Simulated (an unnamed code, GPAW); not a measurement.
# Angle-resolved view of the (111) face of CoSi2 (9-atom slab), part 2 of 3

Wanted: the bands by layer, the work function or ionisation potential, and valence spectra of the (111) face of CoSi2 (9-atom slab).

The unnamed code and GPAW 26.7.0; DFT, PBE, plane-wave PAW, default files, scalar-relativistic.

So far, work function, upper face (eV): step 3 (relaxing the atoms) 5.11.

## 4. Layer-resolved bands, DOS and potential

This is the main run. States are solved along the surface zone's path and weighed by where they lie along the normal, since photoemission sees the top layers.

input.yaml reads:

```yaml
crystal:
  lattice:
    - [3.78726392, 0.0, 0.0]
    - [1.89363196, 3.2798667656, 0.0]
    - [0.0, 0.0, 20.7307201044]
  atoms:
    - { symbol: Si, position: [0.6666666667, 0.6666666667, 0.6818743703] }
    - { symbol: Co, position: [1.0, 0.0, 0.6494272076], spin: 2.0 }
    - { symbol: Si, position: [0.3333333333, 0.3333333333, 0.6116886548] }
    - { symbol: Si, position: [1.0, 0.0, 0.537291132] }
    - { symbol: Co, position: [0.3333333333, 0.3333333333, 0.5], spin: 2.0 }
    - { symbol: Si, position: [0.6666666667, 0.6666666667, 0.462708868] }
    - { symbol: Si, position: [0.3333333333, 0.3333333333, 0.3883113452] }
    - { symbol: Co, position: [0.6666666667, 0.6666666667, 0.3505727924], spin: 2.0 }
    - { symbol: Si, position: [1.0, 0.0, 0.3181256297] }
magnetization:
  spin_polarized: true
kpoints:
  mp_grid: { grid: [12, 12, 1] }
scf:
  occupations: { method: fermi_dirac, width: 0.05 }
  n_extra_bands: 9
hamiltonian:
  xc: pbe
  pseudopotentials: { kind: paw }
output:
  forces: true
  write_potential: true
  volumetric_format: []
  dos:
    projected: true
    de: 0.05
    e_range: [-30, 12]
    method: { smearing: { sigma: 0.15, scheme: gaussian } }
  eigenstates:
    kpoints:
      - [-0.33333333, 0.33333333, 0.0]
      - [-0.36666667, 0.31666667, 0.0]
      - [-0.4, 0.3, 0.0]
      - [-0.43333333, 0.28333333, 0.0]
      - [-0.46666667, 0.26666667, 0.0]
      - [0.5, 0.25, 0.0]
      # [... 40 more points ...]
      - [-0.36666667, 0.26666667, 0.0]
      - [-0.35, 0.3, 0.0]
    e_range: [-8.0, 4.0]
    unfold:
      supercell_matrix: [[1, 0, 0], [0, 1, 0], [0, 0, 1]]
      layers:
        axis: 3
        edges: [0.125175, 0.42551, 0.42561, 0.574389, 0.574489, 0.874824]
```

Launch:

```console
> dft run input.yaml --threads 8 --pin off --max-ram 24576MiB --backend cpu --events-out ev --progress --plain --runs-dir out
```

Numbers of over 12 decimals in the logs are rounded to 6 here.

Log:

```text
[...]
Crystal: 9 atoms, lattice volume = 257.511 Å³
Basis set: ecut = 420 eV, 5073 PW (Γ), exchange–correlation on 54×54×288 points (8 copies of the dense FFT grid, shifted against one another)
Bands: 47, of which v1, the nominal top of the filled ones, is band 38 counted from 1 (37 counted from 0)
Symmetry: 12 space group operations
[...]
k-points: 19 of 144
[...]
Starting moments: Σ|m| = 6 μB on 3 of 9 sites
[...]
SCF iter   1: F=—  HF=-19191.539079 eV  |F-HF|=—  |Δ(HF+E_count)|=         —  Δρ=8.40e-2 (↑8.40e-2 ↓6.32e-2)  dr2=7.50e0  dr2_m=1.20e1  M=1.478 μB ∫|m|=1.815 μB  β_m=0.30  ethr=3.10e-3  ⟨swp⟩=12.7  Hψ=10098  notcnv=0
[...]
SCF iter  14: F=-19195.200138 eV  HF=-19195.200138 eV  |F-HF|=3.81e-9  |Δ(HF+E_count)|=   4.28e-8  Δρ=2.40e-7 (↑2.40e-7 ↓2.21e-7)  dr2=3.85e-10  dr2_m=5.83e-11  M=0.000 μB ∫|m|=0.000 μB  ethr=2.44e-11  ⟨swp⟩=20.9  Hψ=15056  notcnv=0
SCF 1 converged in 14 iterations: F = -19195.200138 eV  dr2 = 3.85e-10
[...]
SCF converged after 14 iterations
Magnetization: 0.0000 μB (37.5000 up, 37.5000 down)
Absolute magnetization: 0.0000 μB (∫|ρ↑−ρ↓|, with the PAW one-centre terms)
[...]
Per-site moments (μB) at R_I (Å): [(9.634988809302104e-7, 0.943677), (5.006056175332244e-6, 0.943677), (4.005090969814893e-7, 0.955097), (2.1727960376789494e-7, 0.956677), (-2.390330238606875e-6, 0.955097), (2.1727960391573964e-7, 0.956677), (4.0050909678770155e-7, 0.955097), (5.006056175401752e-6, 0.943677), (9.634988812579696e-7, 0.943677)]
Free energy (F): -19195.200138 eV
[...]
Internal energy: -19195.139009 eV  (E = F + TS)
E sigma→0 (E₀):  -19195.169573 eV
Entropy (-TS):   -0.061129 eV (-6.792 meV/atom)
Fermi energy:    2.906993 eV
[...]
--- Forces (eV/Å), atoms counted from 1 ---
  atom   1  Si     0.00000000    -0.00000000    -0.00655627
  atom   2  Co     0.00000000    -0.00000000     0.00596022
  atom   3  Si     0.00000000    -0.00000000     0.00062236
  atom   4  Si     0.00000000     0.00000000     0.24093883
  atom   5  Co    -0.00000000     0.00000000     0.00000000
  atom   6  Si     0.00000000    -0.00000000    -0.24093883
  atom   7  Si     0.00000000     0.00000000    -0.00062236
  atom   8  Co     0.00000000     0.00000000    -0.00596022
  atom   9  Si    -0.00000000     0.00000000     0.00655627
  max |Σ_I F_I| component: 3.70e-17 eV/Å
--- Band table (eV; the first three rows and the last of 38) ---
  k-point 0 ↑: bands = [... 34 lower, 3.2957, 4.6630, 4.6630, 4.7618, 5.5298, 5.6798, 5.7446, 5.8821, ... 5 higher]
  k-point 1 ↑: bands = [... 34 lower, 3.1268, 3.8938, 4.3535, 4.9824, 5.0875, 5.4439, 5.5772, 5.6861, ... 5 higher]
  k-point 2 ↑: bands = [... 34 lower, 2.7578, 3.1524, 3.7474, 3.7691, 4.7496, 4.8264, 5.2676, 5.5533, ... 5 higher]
  k-point 18 ↓: bands = [... 34 lower, 1.7128, 1.7469, 2.3511, 3.1195, 3.1195, 3.8736, 3.8736, 5.9618, ... 5 higher]
```

The job ended after 17 s (8 threads of Arm Neoverse V2, shared host; peak memory 1.2 GiB).

Numbers from this step:

```yaml
dos_at_the_fermi_level: 7.209 states/eV/cell
```

A(k,E), total, spin up over k along the path and E. Zero: Fermi level.

Ten even steps from '0' (0.22 eV⁻¹) to '9' (7.87 eV⁻¹), each cell a mean:
```
321112210013441112111111110123
222222233335654210111000011122
000001233454345432211211111000
000122100233433332233333210000
112210001222222211111222222211
321000012221112221100000000123
321101233323333233221000001123
223335443332123444433322333222
334554443210001134555544443333
887767754444444445677778777788
777777655678887655568899998777
445554444543234555555666665544
433334454433333444432212233234
123223333344544334433333333321
432343333566666543344444421234
122211223221112222112211243211
122112111100000112100000001221
321221111111111111111000000123
011001211000000011111111111110
000012100000000000111110000000
001221000000000000001001122100
222210011110001111110011111222
```
Columns: k along the path (Å⁻¹) from 0 to 2.62; rows upwards: E (eV) from -7.7 to 3.7.

A(k,E), total, spin dn over k along the path and E. Zero: Fermi level.

Values in eV⁻¹, 12 rows by 16 columns, each cell a mean:
```
2.30 1.98 1.95 2.16 1.73 2.01 4.14 3.04 1.54 1.43 1.32 1.08 1.13 1.13 1.51 2.29
0.48 0.71 1.38 1.94 2.33 3.66 3.52 3.71 2.92 2.16 2.08 2.09 1.87 1.67 0.96 0.50
1.53 1.69 1.11 0.58 1.46 2.09 2.09 2.11 2.05 1.63 1.32 1.72 2.01 1.90 1.78 1.52
2.33 1.51 1.20 2.25 2.97 2.57 2.51 2.54 2.68 2.40 1.66 0.94 0.87 1.08 1.70 2.35
2.56 3.48 4.16 3.76 2.98 1.80 1.14 1.36 2.48 3.71 4.09 3.89 3.39 3.32 2.96 2.53
6.35 5.89 5.75 5.42 4.44 4.68 5.24 4.99 4.35 4.51 5.64 6.62 7.32 6.87 6.34 6.37
3.60 3.66 3.79 3.68 3.98 3.57 2.74 3.14 3.95 3.95 3.75 3.65 3.53 3.77 3.55 3.60
2.30 2.57 2.71 2.83 3.15 3.90 4.75 4.35 3.50 3.37 3.32 3.37 3.29 2.51 2.58 2.24
1.79 2.11 1.85 2.30 2.44 2.24 1.67 1.93 2.40 1.96 1.59 1.57 1.64 2.43 2.31 1.87
2.35 1.77 1.68 1.40 1.48 1.04 0.97 0.99 1.23 1.56 1.26 0.88 0.76 0.73 1.34 2.34
0.47 0.61 1.29 1.39 0.52 0.32 0.30 0.31 0.39 0.94 1.49 1.33 1.14 1.09 0.81 0.47
1.44 1.93 1.63 0.96 0.85 0.72 0.61 0.66 0.80 0.91 1.09 1.00 1.28 1.44 1.63 1.39
```
Columns: k along the path (Å⁻¹) from 0 to 2.62; rows upwards: E (eV) from -7.7 to 3.7.

A(k,E), top over k along the path and E. Zero: Fermi level.

Ten even steps from '_' (0.14 eV⁻¹) to '@' (5.30 eV⁻¹), each cell a mean:
```
::::......::::______..--====......::::..............__..::::
..::::::::::::::------++##**==::..........________..........
__________..::------++++==++++==--::::....::::::::....______
______..::::..____::----==------::::::----------::..________
..::--::..______..::::--::::::::..........::------------::..
==--..________..----::......::::--....______________..::--==
--::........::====--::------::------::::..________....::----
::::--====++++==------::::::----==========--------------::::
----==++**======--::....__......::==++++**++============----
%%%%######%%##**==================++**######%%%%%%%%%%%%%%%%
######********++++****######****++++++**##%%@@@@@@%%%%######
====++++++==========--::::::--==++++++++**####********++====
--------====++++++====================--::::..::::--::::----
..::--::::------======++**++==========----------::::----::..
==--::------::----==**********++==----------------::..::--==
..::::::....::::::::::........::::........::::..::----::::..
..........::........____________......______________..::....
--::..::::................................____________..::--
__....____..::....________________......................____
________..::..______________________..........______________
____..::::..__________________________......__......::..____
------::..____........______............__............::----
```
Columns: k along the path (Å⁻¹) from 0 to 2.62; rows upwards: E (eV) from -7.7 to 3.7.

A(k,E), middle over k along the path and E. Zero: Fermi level.

Ten even steps from '0' (0.14 eV⁻¹) to '9' (5.18 eV⁻¹), each cell a mean:
```
432112210014442111100111110234
223333343334543210010000011222
000001233454334322211111122100
000011101233433332233333320000
000100001212221212111111111000
000000012111111121100000000000
211001232234443222121000000122
112223433442123444323322222211
223454343210001134433344433322
877655654333333335676556666778
777788655679997654468999998777
455554345664445665444444455554
543332343221112234432212233345
123222233333333333344544434321
322344444567776544455566531223
112322333332223332122211244211
232122222200000122210000012322
532331121111111112121000000135
111001211000000011111221122110
000012100000000000111111100000
000121100000000000000011222000
001321111111111111111000001100
```
Columns: k along the path (Å⁻¹) from 0 to 2.62; rows upwards: E (eV) from -7.7 to 3.7.

Peaks of A(k,E) at the labelled points: for each region the eleven nearest the zero at most, each over 6 % of that point's highest, and the highest may be left out; weight and spread sum the levels within three half widths or 0.3 eV, so near peaks share levels. Peaks of the spectral function, the first 40 of 87 rows:

```csv
point,weight on,E (eV),A (1/eV),weight near the peak,rms spread of levels (eV)
K,total,-7.62,6.518,4,0
K,total,-5.36,8.685,6,0.083
K,total,-3.96,8.089,6,0.139
K,total,-2.58,9.194,6,0.126
K,total,-1.82,13.56,12,0.247
K,total,-1.24,15.93,16,0.275
K,total,-0.58,5.473,4,0.302
K,total,0.22,7.52,4,0
K,total,0.96,7.163,4,0
K,total,3.42,7.232,6,0.177
K,top,-7.62,3.029,1.874,0
K,top,-5.38,2.498,1.695,0.081
K,top,-3.96,2.936,2.234,0.14
K,top,-2.56,3.087,2.555,0.303
K,top,-1.78,4.288,5.053,0.279
K,top,-1.3,5.419,5.176,0.251
K,top,-0.58,2.102,1.76,0.302
K,top,0.22,2.685,1.396,0
K,top,0.96,3.349,1.933,0
K,top,3.1,1.545,1.741,0.183
K,top,3.42,1.999,1.741,0.183
K,middle,-7.62,0.458,0.251,0
K,middle,-5.36,3.687,2.608,0.084
K,middle,-3.96,2.215,1.531,0.135
K,middle,-2.8,3.333,2.48,0.132
K,middle,-1.84,5.08,3.1,0.139
K,middle,-1.2,5.508,3.272,0.098
K,middle,0.22,2.15,1.206,0
K,middle,3.42,3.231,2.515,0.164
Γ,total,-5.56,3.552,2,0
Γ,total,-3.58,14.77,14,0.28
Γ,total,-3,6.448,8,0.358
Γ,total,-2.74,5.986,4,0.155
Γ,total,-1.68,14.57,14,0.185
Γ,total,0.38,7.757,6,0.171
Γ,total,1.78,10.06,6,0.047
Γ,total,2.88,13.04,10,0.133
Γ,total,3.58,8.903,8,0.214
Γ,top,-5.56,1.016,0.563,0
Γ,top,-3.58,5.663,4.895,0.272
```

The DOS has structure finer than the step of the table below, so its rows give means over 0.5 eV, whole bins alone (the curve runs from -14.6 to 3.62 eV). Peaks (eV: height): total -7.38: 4.97, -3.77: 7.64, -1.38: 17.2, -0.07: 7.94; Co 3d -1.38: 14.8; Si 3p -3.98: 4.00, -2.38: 2.91, -0.07: 3.61, 1.62: 2.12; Si 3s -9.47: 1.39, -8.57: 1.59, -7.38: 2.67, 2.12: 1.12; Co 4s -11.57: 0.314, -11.07: 0.265, -9.97: 0.292, -1.88: 0.349.

* holds the states left over by the projection beside any projected weight of its own. Table of DOS by E, zero at the Fermi level; means over each step; values in states/eV/cell:

| E (eV) | total | Co 3d | Si 3p | Si 3s | Co 4s | Co 4p* |
| --- | --- | --- | --- | --- | --- | --- |
| -13.5 | 0 | 0 | 0 | 0 | 5.2e-7 | 0 |
| -13.0 | 0.0615 | 3.0e-5 | 0.00491 | 0.0340 | 0.0223 | 5.4e-5 |
| -12.5 | 0.488 | 3.3e-4 | 0.0598 | 0.265 | 0.160 | 6.1e-4 |
| -12.0 | 0.586 | 0.00125 | 0.116 | 0.309 | 0.156 | 0.00222 |
| -11.5 | 1.06 | 0.00554 | 0.253 | 0.555 | 0.242 | 0.00720 |
| -11.0 | 1.20 | 0.00938 | 0.334 | 0.626 | 0.219 | 0.00913 |
| -10.5 | 1.18 | 0.0159 | 0.355 | 0.621 | 0.176 | 0.00976 |
| -10.0 | 1.73 | 0.0425 | 0.524 | 0.905 | 0.244 | 0.0134 |
| -9.5 | 2.05 | 0.0647 | 0.609 | 1.14 | 0.219 | 0.0190 |
| -9.0 | 1.62 | 0.0556 | 0.481 | 0.948 | 0.115 | 0.0182 |
| -8.5 | 2.19 | 0.0952 | 0.663 | 1.33 | 0.0755 | 0.0286 |
| -8.0 | 1.73 | 0.115 | 0.543 | 0.988 | 0.0605 | 0.0200 |
| -7.5 | 3.36 | 0.334 | 1.10 | 1.80 | 0.0947 | 0.0386 |
| -7.0 | 2.15 | 0.317 | 0.623 | 1.13 | 0.0555 | 0.0252 |
| -6.5 | 1.77 | 0.372 | 0.497 | 0.840 | 0.0391 | 0.0190 |
| -6.0 | 2.12 | 0.405 | 0.921 | 0.687 | 0.0881 | 0.0229 |
| -5.5 | 2.69 | 0.505 | 1.42 | 0.610 | 0.117 | 0.0326 |
| -5.0 | 2.13 | 0.478 | 1.29 | 0.248 | 0.0747 | 0.0297 |
| -4.5 | 3.28 | 0.843 | 1.97 | 0.284 | 0.124 | 0.0549 |
| -4.0 | 6.72 | 2.51 | 3.61 | 0.347 | 0.154 | 0.0954 |
| -3.5 | 6.22 | 2.85 | 2.96 | 0.230 | 0.0799 | 0.0932 |
| -3.0 | 4.86 | 2.58 | 1.79 | 0.282 | 0.116 | 0.0899 |
| -2.5 | 7.88 | 4.85 | 2.38 | 0.350 | 0.148 | 0.158 |
| -2.0 | 10.6 | 8.11 | 1.81 | 0.190 | 0.281 | 0.247 |
| -1.5 | 15.2 | 12.9 | 1.45 | 0.225 | 0.290 | 0.386 |
| -1.0 | 8.83 | 6.32 | 1.78 | 0.266 | 0.164 | 0.303 |
| -0.5 | 6.29 | 3.45 | 2.23 | 0.213 | 0.0707 | 0.318 |
| 0.0 | 6.39 | 2.68 | 2.91 | 0.335 | 0.0496 | 0.417 |
| 0.5 | 1.44 | 0.549 | 0.675 | 0.0848 | 0.00957 | 0.126 |
| 1.0 | 1.78 | 0.593 | 0.882 | 0.149 | 0.0125 | 0.145 |
| 1.5 | 3.51 | 1.12 | 1.77 | 0.413 | 0.0288 | 0.178 |
| 2.0 | 4.03 | 1.32 | 1.56 | 0.878 | 0.0384 | 0.239 |
| 2.5 | 4.03 | 1.04 | 1.66 | 0.949 | 0.0509 | 0.333 |
| 3.0 | 3.44 | 0.652 | 1.57 | 0.843 | 0.0370 | 0.338 |

Sums over each group's atoms; a table of it gives point samples, which can step over narrow peaks. Table of DOS of the group by E, zero at the Fermi level; 7 of 14 lines; values in states/eV:

| E (eV) | layer 2: Co 3d | other layers: Co 3d | middle: Co 3d | other layers: Si 3p | middle: Si 3p | layer 3: Si 3p | layer 1: Si 3p |
| --- | --- | --- | --- | --- | --- | --- | --- |
| -14 | 0 | 0 | 0 | 0 | 0 | 0 | 0 |
| -13 | 0 | 0 | 5.1e-6 | 9.8e-4 | 3.3e-4 | 4.0e-4 | 5.8e-4 |
| -12 | 3.7e-4 | 3.7e-4 | 2.6e-4 | 0.0309 | 0.0487 | 0.0183 | 0.0126 |
| -11 | 0.00309 | 0.00309 | 0.00385 | 0.0933 | 0.174 | 0.0540 | 0.0393 |
| -10 | 0.0133 | 0.0133 | 0.0187 | 0.167 | 0.225 | 0.109 | 0.0580 |
| -9 | 0.0153 | 0.0153 | 0.0194 | 0.139 | 0.174 | 0.0896 | 0.0490 |
| -8 | 0.0263 | 0.0263 | 0.0694 | 0.201 | 0.156 | 0.170 | 0.0312 |
| -7 | 0.110 | 0.110 | 0.0789 | 0.193 | 0.184 | 0.142 | 0.0513 |
| -6 | 0.118 | 0.118 | 0.177 | 0.242 | 0.414 | 0.181 | 0.0614 |
| -5 | 0.110 | 0.110 | 0.223 | 0.300 | 0.614 | 0.208 | 0.0921 |
| -4 | 0.695 | 0.695 | 1.19 | 1.12 | 1.50 | 0.741 | 0.381 |
| -3 | 0.818 | 0.818 | 0.896 | 0.586 | 0.575 | 0.271 | 0.315 |
| -2 | 2.42 | 2.42 | 3.33 | 0.642 | 0.507 | 0.137 | 0.505 |
| -1 | 2.19 | 2.19 | 1.61 | 0.685 | 0.433 | 0.231 | 0.454 |
| 0 | 1.07 | 1.07 | 0.637 | 1.19 | 0.694 | 0.429 | 0.759 |
| 1 | 0.226 | 0.226 | 0.154 | 0.353 | 0.177 | 0.0936 | 0.259 |
| 2 | 0.414 | 0.414 | 0.520 | 0.554 | 0.443 | 0.101 | 0.453 |
| 3 | 0.157 | 0.157 | 0.315 | 0.517 | 0.449 | 0.168 | 0.349 |

This run's widths, added to any smearing of the DOS itself: Gaussian 0.15 eV, Lorentzian 0.05 eV plus 0.08 an eV of depth. Intensity against binding energy, zero at the Fermi level; values in % of the maximum within 13 eV:

```
binding energy (eV)  21.2 eV  150 eV  1253.6 eV  1486.7 eV  9251.7 eV
               -1.0    0.916   0.848      0.957      0.987       1.69
               -0.5     1.59    1.47       1.63       1.67       2.55
                0.0     19.4    16.9       18.8       19.3       28.3
                0.5     34.4    31.9       33.4       33.9       37.5
                1.0     54.6    53.2       54.3       54.7       57.5
                1.5     97.6    97.0       97.7       97.7       83.1
                2.0     64.3    62.0       64.7       65.1       66.9
                2.5     43.2    40.7       43.1       43.8       56.0
                3.0     26.7    24.0       26.9       27.6       42.7
                3.5     27.3    23.5       26.9       27.6       39.9
                4.0     24.2    19.6       24.2       25.2       47.4
                4.5     13.0    9.92       13.7       14.6       39.1
                5.0     8.55    6.18       9.82       10.7       36.0
                5.5     8.23    5.65       10.9       12.3       52.6
                6.0     7.11    4.87       10.6       12.2       58.3
                6.5     6.34    4.35       10.7       12.5       64.4
                7.0     6.76    4.36       12.5       14.8       82.7
                7.5     7.02    4.21       13.8       16.5       97.0
                8.0     5.14    2.86       10.8       13.0       79.8
                8.5     4.73    2.46       10.6       12.9       82.3
                9.0     4.11    2.07       9.55       11.7       77.8
                9.5     3.79    1.87       9.11       11.2       77.4
               10.0     3.20    1.57       7.95       9.83       69.7
               10.5     2.45    1.23       6.57       8.15       59.2
               11.0     1.71    1.00       5.67       7.06       52.8
               11.5        -   0.808       4.77       5.96       45.8
               12.0        -   0.591       3.59       4.49       35.3
               12.5        -   0.419       2.54       3.18       25.3
               13.0        -   0.271       1.49       1.85       14.5
               13.5        -   0.183      0.856       1.06       7.88
               14.0        -   0.139      0.575      0.704       5.02
               14.5        -   0.113      0.427      0.520       3.58
```

Maxima picked by a test of local sharpness, so broad peaks and shoulders can be missing; peaks within 0.45 eV of a curve's cut are left out. Valence peaks, by row:

```csv
photon energy (eV),binding energy (eV),height (% of the maximum within 13 eV),main shell,its share (%)
21.2,7.35,7.426,Si 3s,42.65
21.2,3.65,28.12,Co 3d,74.74
21.2,1.4,100,Co 3d,95.32
21.2,0.25,35.17,Co 3d,77.87
150,3.6,23.81,Co 3d,89.67
150,1.4,100,Co 3d,98.36
1254,7.35,14.39,Si 3s,72.85
1254,5.75,11.57,Si 3s,48.08
1254,3.7,27.76,Co 3d,75.2
1254,1.45,100,Co 3d,94.41
1254,0.25,34.07,Co 3d,79.03
1487,7.35,17.23,Si 3s,76.32
1487,5.75,13.21,Si 3s,52.8
1487,3.7,28.58,Co 3d,72.23
1487,1.45,100,Co 3d,93.29
1487,0.2,34.87,Co 3d,75
9252,9.35,78.32,Si 3s,80.94
9252,8.55,82.47,Si 3s,88.38
9252,7.35,100,Si 3s,90.36
9252,5.8,61.08,Si 3s,79.35
9252,4,47.53,Si 3s,49.86
9252,2.35,59.02,Si 3s,36.69
9252,1.4,84.86,Co 3d,47.61
9252,0.15,48.3,Si 3s,52.26
```

From the Fermi level. Planar mean, electrostatic potential against z:

```csv
z (Å),"planar mean, electrostatic potential (eV)"
0,5.11
1,5.11
2,5.11
3,5.11
4,5.08
5,4.62
6,-1.58
7,-14.1
8,-10.4
9,-3.96
10,-12.9
11,-11.3
12,-3.37
13,-12.6
14,-12.3
15,1.73
16,4.88
17,5.10
18,5.11
19,5.11
20,5.11
```

[end of part 2 of 3]

[Logs are printed without paths, hosts, clocks, repeated set-up lines and the standing remarks that a program may print on its own settings, such as how far it seeks lower states.]

[Hosts, paths, dates, database ids (printed as entryN), source tags and the programs' standing remarks are cut or masked in the printed files.]

[Maps of the electrostatic potential energy from the unnamed code leave out the sawtooth potential of an applied field or a dipole correction, so their vacuum need not be flat; work functions include it.]
